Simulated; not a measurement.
## Li: convergence and level of theory in optics

How far do the settings move the optical read-outs of Li?

Main program and level: unnamed code; DFT, PBE, plane-wave PAW, default files, scalar-relativistic, independent-particle optical response without local fields.

This is a report of a sequence of runs, with most program output left out.

## 1. The starting structure

It takes space group Im-3m (No. 229, cubic). Conventional cell: a = 3.509 Å, b = 3.509 Å, c = 3.509 Å, α = 90.00°, β = 90.00°, γ = 90.00°. Nearest to Li lie 8 Li at 3.04 Å.

Structure file:

```cif
data_structure
_symmetry_space_group_name_H-M 'Im-3m'
_symmetry_Int_Tables_number 229
_cell_length_a 3.5093
_cell_length_b 3.5093
_cell_length_c 3.5093
_cell_angle_alpha 90.000
_cell_angle_beta 90.000
_cell_angle_gamma 90.000
_cell_volume 43.22
loop_
_atom_site_label
_atom_site_type_symbol
_atom_site_symmetry_multiplicity
_atom_site_Wyckoff_symbol
_atom_site_fract_x
_atom_site_fract_y
_atom_site_fract_z
_atom_site_occupancy
Li1 Li 2 a 0.00000 0.00000 0.00000 1
```

## 2. Spectrum

With the density converged, the vertical transitions are summed over the zone.

The input, input.yaml:

```yaml
crystal:
  lattice:
    - [-1.75465, 1.75465, 1.75465]
    - [1.75465, -1.75465, 1.75465]
    - [1.75465, 1.75465, -1.75465]
  atoms:
    - { symbol: Li, position: [0.0, 0.0, 0.0] }
kpoints:
  mp_grid: { grid: [12, 12, 12] }
scf:
  occupations: { method: fermi_dirac, width: 0.05 }
hamiltonian:
  xc: pbe
  pseudopotentials: { kind: paw }
output:
  optics:
    e_range: [0, 20]
    de: 0.05
    sigma: 0.15
    drude_damping: 0.05
    nscf_kmesh: { grid: [14, 14, 14] }
    bands: { spectra_wanted_up_to: 20 }
```

Started as:

```console
$ dft run input.yaml --threads 4 --pin off --max-ram 8192MiB --backend cpu --events-out ev --progress --plain --runs-dir out
```

Run time: 2 s. Hardware: 4 threads of Intel Xeon Platinum 8488C (Sapphire Rapids), shared host; peak memory 0.72 GiB; 6.8 s of CPU time.

This step gave:

* main peak of the optical conductivity above 1 eV, first axis: 4.555 eV
* centre of weight of the strongest loss peak in the window: 7.172 eV
* Drude plasma energy, first axis: 6.573 eV
* bands summed: 14
* spectra valid up to: 29.49 eV
* program's estimate of the k-sum error in Im epsilon: 0.52 %
* electrons in the f-sum: 1.893

The Im ε, any direction by photon energy; read off at these points:

photon energy (eV), Im ε, any direction and a bar:
```
        1        2.2 ##############################
        2        0.3 ####
        3        0.1 ##
        4        0.9 #############
        5        0.8 ###########
        6        0.4 ######
        7        0.3 ####
        8        0.3 ####
        9        0.2 ###
       10        0.2 ###
       11        0.1 ##
       12        0.1 ##
       13        0.1 #
       14        0.1 #
       15        0.1 #
       16        0.0 
       17        0.0 
       18        0.0 
       19        0.0 
       20        0.0
```

## 3. Functional LDA

Another local or semilocal functional on the same cell shows how much of the result is the choice of functional.

This step: DFT, LDA, plane-wave PAW, default files, scalar-relativistic, independent-particle optical response without local fields.

Changes to input.yaml since step 2:

```diff
@@ -12,3 +12,3 @@
 hamiltonian:
-  xc: pbe
+  xc: lda
   pseudopotentials: { kind: paw }
```

Elapsed: 2 s, on 4 threads; peak memory 0.72 GiB.

This step gave:

* main peak of the optical conductivity above 1 eV, first axis: 4.547 eV
* centre of weight of the strongest loss peak in the window: 7.161 eV
* Drude plasma energy, first axis: 6.512 eV
* spectra valid up to: 29.50 eV
* program's estimate of the k-sum error in Im epsilon: 0.5 %
* electrons in the f-sum: 1.912

The runs together. Table of Im ε by photon energy; read off at these points:

| photon energy (eV) | base run | functional LDA |
| --- | --- | --- |
| 1 | 2.15 | 2.12 |
| 2 | 0.270 | 0.265 |
| 3 | 0.138 | 0.141 |
| 4 | 0.941 | 0.985 |
| 5 | 0.787 | 0.821 |
| 6 | 0.441 | 0.459 |
| 7 | 0.329 | 0.353 |
| 8 | 0.288 | 0.302 |
| 9 | 0.228 | 0.243 |
| 10 | 0.190 | 0.200 |
| 11 | 0.150 | 0.159 |
| 12 | 0.140 | 0.149 |
| 13 | 0.112 | 0.116 |
| 14 | 0.0810 | 0.0830 |
| 15 | 0.0564 | 0.0566 |
| 16 | 0.0375 | 0.0364 |
| 17 | 0.0260 | 0.0197 |
| 18 | 0.0196 | 0.0200 |
| 19 | 0.0242 | 0.0249 |
| 20 | 0.00724 | 0.00721 |

The conductivity's main peak above 1 eV hardly moves (4.555 to 4.547 eV), the Drude plasma energy along the first axis goes from 6.57 to 6.51 eV and the centre of weight of the strongest loss peak hardly moves (7.172 to 7.161 eV), at about the same cost.

## 4. Functional r2SCAN

The geometry of step 2 again, with the functional and the cutoff changed.

One rung up from the GGA: a meta-GGA.

This step: DFT, r2SCAN, plane-wave PAW, default files, scalar-relativistic, independent-particle optical response without local fields.

Changes to input.yaml since step 3:

```diff
@@ -12,3 +12,3 @@
 hamiltonian:
-  xc: lda
+  xc: r2scan
   pseudopotentials: { kind: paw }
```

Total energies of two functionals don't compare. The cutoff isn't typed and follows the default for these files.

It took 2.7 s on 4 threads; peak memory 0.73 GiB.

This step gave:

```
main peak of the optical conductivity above 1 eV, first axis : 4.937 eV
centre of weight of the strongest loss peak in the window    : 7.395 eV
Drude plasma energy, first axis                              : 6.894 eV
spectra valid up to                                          : 31.92 eV
program's estimate of the k-sum error in Im epsilon          : 0.59 %
electrons in the f-sum                                       : 1.995
```

The runs together. Table of Im ε by photon energy; read off at these points:

| photon energy (eV) | base run | functional r2SCAN |
| --- | --- | --- |
| 0.5 | 17.1 | 18.8 |
| 1.0 | 2.15 | 2.37 |
| 1.5 | 0.639 | 0.703 |
| 2.0 | 0.270 | 0.297 |
| 2.5 | 0.139 | 0.152 |
| 3.0 | 0.138 | 0.0982 |
| 3.5 | 0.557 | 0.208 |
| 4.0 | 0.941 | 0.683 |
| 4.5 | 0.930 | 0.849 |
| 5.0 | 0.787 | 0.799 |
| 5.5 | 0.596 | 0.668 |
| 6.0 | 0.441 | 0.511 |
| 6.5 | 0.341 | 0.386 |
| 7.0 | 0.329 | 0.302 |
| 7.5 | 0.328 | 0.273 |
| 8.0 | 0.288 | 0.286 |
| 8.5 | 0.247 | 0.262 |
| 9.0 | 0.228 | 0.227 |
| 9.5 | 0.209 | 0.199 |
| 10.0 | 0.190 | 0.186 |
| 10.5 | 0.167 | 0.172 |
| 11.0 | 0.150 | 0.158 |
| 11.5 | 0.147 | 0.142 |
| 12.0 | 0.140 | 0.128 |
| 12.5 | 0.128 | 0.124 |
| 13.0 | 0.112 | 0.119 |
| 13.5 | 0.0958 | 0.112 |
| 14.0 | 0.0810 | 0.101 |
| 14.5 | 0.0679 | 0.0886 |
| 15.0 | 0.0564 | 0.0769 |
| 15.5 | 0.0460 | 0.0663 |
| 16.0 | 0.0375 | 0.0568 |
| 16.5 | 0.0309 | 0.0479 |
| 17.0 | 0.0260 | 0.0402 |
| 17.5 | 0.0179 | 0.0342 |
| 18.0 | 0.0196 | 0.0300 |
| 18.5 | 0.0220 | 0.0282 |
| 19.0 | 0.0242 | 0.0263 |
| 19.5 | 0.0175 | 0.0200 |
| 20.0 | 0.00724 | 0.0217 |

The conductivity's main peak above 1 eV goes from 4.56 to 4.94 eV, the Drude plasma energy along the first axis goes from 6.57 to 6.89 eV and the centre of weight of the strongest loss peak goes from 7.17 to 7.40 eV, at 1.4 times the base run's time.

## 5. Runs side by side

Times are for 4 threads of Intel Xeon Platinum 8488C (Sapphire Rapids), shared host. The series side by side:

| no. | run | Drude plasma energy, first axis (eV) | main peak of the optical conductivity above 1 eV, first axis (eV) | centre of weight of the strongest loss peak in the window (eV) | time | memory (GiB) |
| --- | --- | --- | --- | --- | --- | --- |
| 1 | spectrum | 6.573 | 4.555 | 7.172 | 2 s | 0.72 |
| 2 | functional LDA | 6.512 | 4.547 | 7.161 | 2 s | 0.72 |
| 3 | functional r2SCAN | 6.894 | 4.937 | 7.395 | 2.7 s | 0.73 |

## 6. Results

```
main peak of the optical conductivity above 1 eV, first axis          : 4.56 eV
Drude plasma energy, first axis                                       : 6.57 eV
centre of weight of the strongest loss peak in the window, first axis : 7.17 eV
```

What this shows: The Drude plasma energy along the first axis moves most in “functional r2SCAN” (+5 %). It changes by under 1 % in “functional LDA”. Along x the bare Drude plasma energy is 6.6 eV; Re ε first rises through zero at 6.79 eV. Across the runs of step 5 the Drude plasma energy, first axis runs from 6.51 eV (functional LDA) to 6.89 eV (functional r2SCAN). In the base run ε includes the program's bounded estimate of what the bands above those summed add. The carriers' damping of 0.05 eV is typed, not computed; at 0.8 eV the carriers give 100 % of Im ε along the first axis; the rest comes from the sum over bands, which at low energy also holds close bands and the noise of the mesh. The Fermi-Dirac width of 0.05 eV acts as an electron temperature of 580 K in the carriers' term.

[Logs are printed without paths, hosts, clocks, repeated set-up lines and the standing remarks that a program may print on its own settings, such as how far it seeks lower states.]

[Hosts, paths, dates, database ids (printed as entryN), source tags and the programs' standing remarks are cut or masked in the printed files.]
